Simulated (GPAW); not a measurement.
# Ti K edge of the forms of NaTiS2

How far does the Ti K near-edge structure depend on which form of NaTiS2 is probed?

Each spectrum comes from a core-hole supercell calculation (GPAW, LDA, excited-electron core hole (neutral cell), supercells with 6.1 to 6.7 Å between holes, Gaussian full width 0.94 eV up to 4 eV, rising linearly to 3.5 eV at 25 eV). Logs are left out.

## Step 1: The absorbers

| crystal | absorber's surroundings | own zero (eV) | rising edge (eV) | first and strongest maxima up to 30 eV above its own zero, eV (height) |
| --- | --- | --- | --- | --- |
| NaTiS2 (R3m) | 6 S at 2.48 Å (octahedral, site symmetry 3m) | 4947.8 | 4953.0 | 8.2 eV (1.95), 18.6 eV (1.42) and 27.7 eV (1.33) |
| NaTiS2 (P-3m1) | 6 S at 2.50 Å (octahedral, site symmetry -3m) | 4947.9 | 4952.1 | 0.9 eV (0.13), 8.3 eV (2.03), 16.9 eV (1.27), 22.1 eV (1.41) and 27.6 eV (1.21) |

Volume per atom: 18.14 Å³ (R3m) and 18.41 Å³ (P-3m1).

The rising edge is the photon energy at which the scaled intensity last rises through 0.6 before the main maximum (total-energy differences, less 22.7 eV, the free-atom term for the hole's spin); it carries a common error. In the free atom LDA prices this hole about 13 eV below PBE, which is itself good to a few eV.

## Step 2: The spectra

Energy from 4947.8 eV, the lowest zero; each curve has a mean of 1 over its first 20 eV:

| E (eV) | NaTiS2 R3m | NaTiS2 P-3m1 |
| --- | --- | --- |
| -2.00 | 0.00 | 0.00 |
| -1.25 | 0.00 | 0.00 |
| -0.50 | 0.01 | 0.00 |
| 0.25 | 0.07 | 0.06 |
| 1.00 | 0.09 | 0.13 |
| 1.75 | 0.09 | 0.09 |
| 2.50 | 0.11 | 0.06 |
| 3.25 | 0.14 | 0.07 |
| 4.00 | 0.42 | 0.44 |
| 4.75 | 0.43 | 0.83 |
| 5.50 | 0.89 | 0.92 |
| 6.25 | 1.15 | 0.97 |
| 7.00 | 1.45 | 1.21 |
| 7.75 | 1.90 | 1.81 |
| 8.50 | 1.93 | 2.01 |
| 9.25 | 1.67 | 1.61 |
| 10.00 | 1.25 | 1.31 |
| 10.75 | 0.95 | 1.15 |
| 11.50 | 0.90 | 1.11 |
| 12.25 | 0.97 | 1.12 |
| 13.00 | 1.04 | 1.09 |
| 13.75 | 1.05 | 1.08 |
| 14.50 | 1.10 | 1.13 |
| 15.25 | 1.19 | 1.20 |
| 16.00 | 1.25 | 1.25 |
| 16.75 | 1.29 | 1.27 |
| 17.50 | 1.35 | 1.26 |
| 18.25 | 1.41 | 1.22 |
| 19.00 | 1.41 | 1.18 |
| 19.75 | 1.35 | 1.20 |
| 20.50 | 1.27 | 1.28 |
| 21.25 | 1.18 | 1.37 |
| 22.00 | 1.13 | 1.41 |
| 22.75 | 1.09 | 1.39 |
| 23.50 | 1.06 | 1.32 |
| 24.25 | 1.04 | 1.23 |
| 25.00 | 1.07 | 1.18 |
| 25.75 | 1.15 | 1.16 |
| 26.50 | 1.25 | 1.18 |
| 27.25 | 1.32 | 1.20 |
| 28.00 | 1.32 | 1.20 |
| 28.75 | 1.27 | 1.17 |
| 29.50 | 1.19 | 1.09 |
| 30.25 | 1.10 | 0.99 |
| 31.00 | 1.02 | 0.90 |
| 31.75 | 0.95 | 0.82 |

## Step 3: Reading

After the best relative shift (up to 4 eV allowed) the shapes differ by 13 % r.m.s. (of the curve's own r.m.s. level). Between 0 and 30 eV on the axis shown, they part most near 4.8 eV, where NaTiS2 (P-3m1) is higher by 0.4. The rising edges span 1.0 eV, lowest for NaTiS2 (P-3m1). The computed edges of the forms differ. How much of a difference is left by the finite cells wasn't tested for these crystals. For NaTiS2 (R3m): a K edge sees empty p states. The first eV above the zero hold little dipole weight, as the lowest empty bands are of d character; the main edge, of 4p character, rises through 0.6 near 5 eV above the zero. For NaTiS2 (P-3m1): a K edge sees empty p states. The first eV above the zero hold little dipole weight, as the lowest empty bands are of d character; the main edge, of 4p character, rises through 0.6 near 4 eV above the zero.

Quadrupole 1s→3d transitions, which feed the pre-edge, are not in the dipole spectrum. Lifetime broadening is put in by hand, and intensities beyond about 20 eV depend on it. Meshes are coarse enough for small ripples in NaTiS2 (R3m) and NaTiS2 (P-3m1). An odd electron count makes a spin-paired run metallic (right for a metal, not for a magnetic or distorted insulator) in NaTiS2 (R3m) and NaTiS2 (P-3m1). Some cells keep the holes under 6.5 Å apart, so shapes are probably not fully converged. The structures are entries of the Materials Project (computed), used as given.

Wall times in the study that this comes from, which may hold more runs than are used here (GPAW, LDA, NaTiS2, cutoff 500 eV), on shared hosts:

| run | atoms | k-mesh | spectrum's k-mesh | empty bands | core hole | hardware | wall time |
| --- | --- | --- | --- | --- | --- | --- | --- |
| SCF | 4 | 8×8×4 | – | – | – | 4 MPI ranks of Arm Neoverse V2 | 22 s |
| SCF | 16 | 4×4×4 | – | – | – | 4 MPI ranks of Arm Neoverse V2 | 2.8 min |
| core-level spectrum | 16 | 4×4×4 | 4×4×4 | 198 | XCH | 4 MPI ranks of Arm Neoverse V2 | 12 min |
| SCF | 4 | 8×8×8 | – | – | – | 4 MPI ranks of Intel Xeon Platinum 8488C (Sapphire Rapids) | 64 s |
| SCF | 12 | 4×4×3 | – | – | – | 4 MPI ranks of Intel Xeon Platinum 8488C (Sapphire Rapids) | 39 s |
| core-level spectrum | 12 | 4×4×3 | 4×4×3 | 147 | XCH | 4 MPI ranks of Intel Xeon Platinum 8488C (Sapphire Rapids) | 2.3 min |

[Hosts, paths, dates, database ids (printed as entryN), source tags and the programs' standing remarks are cut or masked in the printed files.]
